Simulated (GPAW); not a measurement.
# LiB (P6_3/mmc): the Li K absorption edge, part 2 of 2

What does one-electron theory with a core hole give for the Li K edge of LiB (P6_3/mmc)?

GPAW 26.7.0; X-ray absorption from dipole matrix elements to empty bands, plane-wave PAW LDA.

So far. Step 5 (Spectrum with XCH, Li atom 3): Main maxima below 24 eV (height): 3.7 eV (2.59), 10.9 eV (1.67) and 20.1 eV (0.65).  Step 5 (Spectrum with XCH, Li atom 3): The total-energy difference is 57.05 eV. One term is added: -3.34 eV, since the hole is spin-paired here and a spin-polarised one costs that much less in the free atom (computed apart). The photon energy is then 53.70 eV. The tabulated edge of the element is 54.7 eV.

## 6. Spectrum with FCH, Li atom 3

The holes are 5.1 Å apart. In GPAW the data set carries the hole's charge, so charge=0 means a charged cell and charge=-1 a neutral one. The excited electron is left out and a uniform background balances the charge. After the field has converged, empty bands are computed with the density fixed and the dipole matrix elements are summed.

Changed against the first core-hole run: core hole to FCH.

The input, xas.py:

```python
import numpy as np
from ase import Atoms
from ase.parallel import parprint, paropen
from gpaw import GPAW, PW, FermiDirac, Mixer, MixerDif, setup_paths
from gpaw.test import gen
setup_paths.insert(0, '.')
gen('Li', name='fch1s', xcname='LDA', corehole=(1, 0, 1), write_xml=True)
from gpaw.mpi import world
world.barrier()

atoms = Atoms('B6Li6',
    cell=[[-2.00485191, 3.47250537, 3.09538022],
     [-2.00485191, -3.47250537, 3.09538022],
     [4.00970383, 0, 3.09538022]],
    scaled_positions=[[0.25, 0.25, 0.25],
     [0.58333333, 0.58333333, 0.58333333],
     [0.91666667, 0.91666667, 0.91666667],
     [0.08333333, 0.08333333, 0.08333333],
     [0.41666667, 0.41666667, 0.41666667],
     [0.75, 0.75, 0.75],
     [0.25, 0.91666667, 0.58333333],
     [0.58333333, 0.25, 0.91666667],
     [0.91666667, 0.58333333, 0.25],
     [0.41666667, 0.75, 0.08333333],
     [0.75, 0.08333333, 0.41666667],
     [0.08333333, 0.41666667, 0.75]],
    pbc=True)
atoms.calc = calc = GPAW(legacy_gpaw=True, mode=PW(500, force_complex_dtype=True), xc='LDA', setups={6: 'fch1s'},
    kpts={'size': (5, 5, 5), 'gamma': True}, occupations=FermiDirac(0.1),
    charge=0, mixer=Mixer(0.1, 5, 50), maxiter=150,
    convergence={'density': 0.0001, 'eigenstates': 1e-6}, txt='scf.txt')
energy = atoms.get_potential_energy() + calc.get_reference_energy()
ef = calc.get_fermi_level()
out = dict(energy=energy, fermi=ef, forces=atoms.get_forces().tolist())
parprint(f'all-electron energy {energy:.4f} eV, Fermi level {ef:.4f} eV')
ev = np.array([[calc.get_eigenvalues(k, s) for k in range(len(calc.get_ibz_k_points()))] for s in range(calc.get_number_of_spins())])
out['homo'], out['lumo'], out['counts'] = ev[ev < ef].max(), ev[ev > ef].min(), sorted(set((ev < ef).sum((0, 2)).tolist()))
out['filled'] = (ev[:, 0] < ef).sum(1).tolist()

from ase.units import Ha
from gpaw.xas import dipole_matrix_elements
nb = int(calc.get_number_of_electrons() / 2) + 80
top, nb = nb, nb + 8 + nb // 12
nscf = calc.fixed_density(kpts={'size': (6, 6, 6), 'gamma': True}, nbands=nb,
    convergence={'bands': top, 'eigenstates': 5e-3}, maxiter=60, txt='nscf.txt')
cell = atoms.cell.array
ops = [cell.T @ U.T @ np.linalg.inv(cell.T) for U in nscf.wfs.kd.symmetry.op_scc]
E = np.arange(-6, 34, 0.1)
fwhm = np.interp(E, [4, 25], [0.9, 3.5])
Y, X, zero, highest = 0, 0, 1e9, 1e9
for spin in range(nscf.get_number_of_spins()):
    wfs = nscf.wfs
    mine = wfs.bd.get_slice()  # this rank's bands
    A = dipole_matrix_elements(wfs.setups[6])
    eps = np.zeros((wfs.kd.nibzkpts, nb))
    d = np.zeros((3, A.shape[1], wfs.kd.nibzkpts, nb), complex)
    for kpt in wfs.kpt_u:
        if kpt.s == spin and 6 in kpt.P_ani:
            eps[kpt.k, mine] = kpt.eps_n * Ha
            d[:, :, kpt.k, mine] = (kpt.weight * wfs.nspins / 2) ** 0.5 * np.inner(A, kpt.P_ani[6])
    world.sum(eps)
    world.sum(d)
    T = np.einsum('amkn,bmkn->abkn', d, d.conj()).real
    T = sum(np.einsum('ai,ijkn,bj->abkn', R, T, R) for R in ops) / len(ops)
    empty = eps > ef
    zero, highest = min(zero, eps[empty].min()), min(highest, eps[:, top - 1].min())
    lines = [(eps, T, empty)] if spin == 0 else lines + [(eps, T, empty)]
for eps, T, empty in lines:
    f = np.einsum('aakn->akn', T).reshape(3, -1)
    x = eps.ravel() - zero
    w = np.interp(x, E, fwhm) / 2.35482
    g = np.exp(-0.5 * ((E[:, None] - x) / w) ** 2) / (w * (2 * np.pi) ** 0.5)
    Y = Y + (f * empty.ravel()) @ g.T
    X = X + (f * ~empty.ravel()) @ g.T
out.update(E=E.round(2).tolist(), xas=Y.tolist(), xes=X.tolist(), zero=zero, valid=highest - zero, nk=len(eps), nb=nb)
for i in range(0, len(E), 10):
    parprint(f'{E[i]:7.2f}', *(f'{v:10.3e}' for v in Y[:, i]))
import json
with paropen('out.json', 'w') as f:
    json.dump(out, f)
```

Run with:

```sh
> OMP_NUM_THREADS=1 mpirun -n 4 gpaw python xas.py
```

Wall time 76 s (4 MPI ranks of Intel Xeon 6975P-C (Granite Rapids), shared host); peak memory 0.53 GiB.

| E (eV) | first run | this run |
| --- | --- | --- |
| -2.0 | 0.00 | 0.00 |
| -1.0 | 0.00 | 0.00 |
| 0.0 | 0.26 | 0.24 |
| 1.0 | 0.47 | 0.47 |
| 2.0 | 0.98 | 0.62 |
| 3.0 | 1.60 | 1.23 |
| 4.0 | 2.39 | 2.47 |
| 5.0 | 1.10 | 1.66 |
| 6.0 | 0.96 | 1.03 |
| 7.0 | 0.93 | 0.87 |
| 8.0 | 1.31 | 1.08 |
| 9.0 | 1.49 | 1.45 |
| 10.0 | 1.52 | 1.49 |
| 11.0 | 1.67 | 1.58 |
| 12.0 | 1.30 | 1.55 |
| 13.0 | 0.84 | 1.07 |
| 14.0 | 0.59 | 0.70 |
| 15.0 | 0.44 | 0.52 |
| 16.0 | 0.34 | 0.39 |
| 17.0 | 0.37 | 0.34 |
| 18.0 | 0.50 | 0.42 |
| 19.0 | 0.61 | 0.55 |
| 20.0 | 0.65 | 0.63 |
| 21.0 | 0.63 | 0.64 |
| 22.0 | 0.57 | 0.60 |
| 23.0 | 0.55 | 0.56 |
| 24.0 | 0.55 | 0.54 |
| 25.0 | 0.57 | 0.56 |
| 26.0 | 0.57 | 0.57 |
| 27.0 | 0.57 | 0.57 |
| 28.0 | 0.56 | 0.57 |
| 29.0 | 0.54 | 0.55 |
| 30.0 | 0.51 | 0.53 |

Against the first run the r.m.s. difference is 23 %. A shift of +0.6 eV leaves 5 %. The highest intensity below 16 eV goes from 3.7 eV (2.59) to 4.3 eV (2.68).

The photon energy of the zero moves by -0.21 eV.

## 7. What the core hole does

Both curves are counted from their own zero, so only the shift of weight within the empty states shows.

| E (eV) | no hole | XCH |
| --- | --- | --- |
| -2.0 | 0.00 | 0.00 |
| -1.0 | 0.00 | 0.00 |
| 0.0 | 0.11 | 0.26 |
| 1.0 | 0.18 | 0.47 |
| 2.0 | 0.28 | 0.98 |
| 3.0 | 0.44 | 1.60 |
| 4.0 | 0.83 | 2.39 |
| 5.0 | 1.15 | 1.10 |
| 6.0 | 1.05 | 0.96 |
| 7.0 | 0.82 | 0.93 |
| 8.0 | 0.79 | 1.31 |
| 9.0 | 1.02 | 1.49 |
| 10.0 | 0.93 | 1.52 |
| 11.0 | 1.39 | 1.67 |
| 12.0 | 2.03 | 1.30 |
| 13.0 | 2.11 | 0.84 |
| 14.0 | 1.84 | 0.59 |
| 15.0 | 1.43 | 0.44 |
| 16.0 | 1.08 | 0.34 |
| 17.0 | 0.75 | 0.37 |
| 18.0 | 0.64 | 0.50 |
| 19.0 | 0.72 | 0.61 |
| 20.0 | 0.79 | 0.65 |
| 21.0 | 0.79 | 0.63 |
| 22.0 | 0.74 | 0.57 |
| 23.0 | 0.66 | 0.55 |
| 24.0 | 0.61 | 0.55 |
| 25.0 | 0.62 | 0.57 |
| 26.0 | 0.65 | 0.57 |
| 27.0 | 0.66 | 0.57 |
| 28.0 | 0.65 | 0.56 |
| 29.0 | 0.64 | 0.54 |
| 30.0 | 0.61 | 0.51 |

With each curve scaled to its own mean, the area from −2 to 6 eV with the hole is 7.3 against 3.5, and the centre of weight from −1 to 20 eV moves by -2.7 eV: the hole pulls the absorber's empty states down.

## 8. Outcome

- absorber and edge: Li K, atom 3 of the ground-state input (counted from 1)
- surroundings: 3 B at 2.32 Å (trigonal planar, site symmetry -6m2)
- highest intensity below 16 eV: 3.7 eV above the zero, height 2.59
- photon energy of the zero, with the added terms: 53.7 eV (raw 57.0 eV; LDA puts this hole about 1 eV below PBE, itself good to a few eV)

**Reading.** The Li K edge of atom 3, with 3 B at 2.32 Å (trigonal planar, site symmetry -6m2), has its highest intensity of the first 16 eV at 3.7 eV above the zero, near 57 eV in photon energy (LDA puts this hole about 1 eV below PBE, itself good to a few eV), 2.6 times the mean level of the first 20 eV (Gaussian full width 0.9 eV up to 4 eV, rising linearly to 3.5 eV at 25 eV). With each curve scaled to its own mean, the area from −2 to 6 eV with the hole is 7.3 against 3.5, and the centre of weight from −1 to 20 eV moves by -2.7 eV: the hole pulls the absorber's empty states down. Changing the core hole to FCH alters the shape by 23 % r.m.s., a modest effect on the whole. At the Li K edge of atom 3 polarisation matters most near 9.1 eV, where the curves differ by 1.5 on this scale. The holes are only 5.1 Å apart, so the shape is probably not converged with cell size; no larger cell was run here. Lifetime broadening is put in by hand, and intensities beyond about 20 eV depend on it and on the partial waves; weight that the partial waves miss at high energy is lost. The structure is a computed Materials Project entry and may be a hypothetical form.

[Logs are printed without paths, hosts, clocks, repeated set-up lines and the standing remarks that a program may print on its own settings, such as how far it seeks lower states.]

[Hosts, paths, dates, database ids (printed as entryN), source tags and the programs' standing remarks are cut or masked in the printed files.]

[Lists of maxima count a maximum above −3 eV only where it reaches 4 % of the highest in the window and stands out from its surroundings by 2 % of it (1.5 % where it reaches 55 %); shoulders and weaker maxima are passed over, and of the rest the first, up to two pre-edge ones and the few strongest are named.]
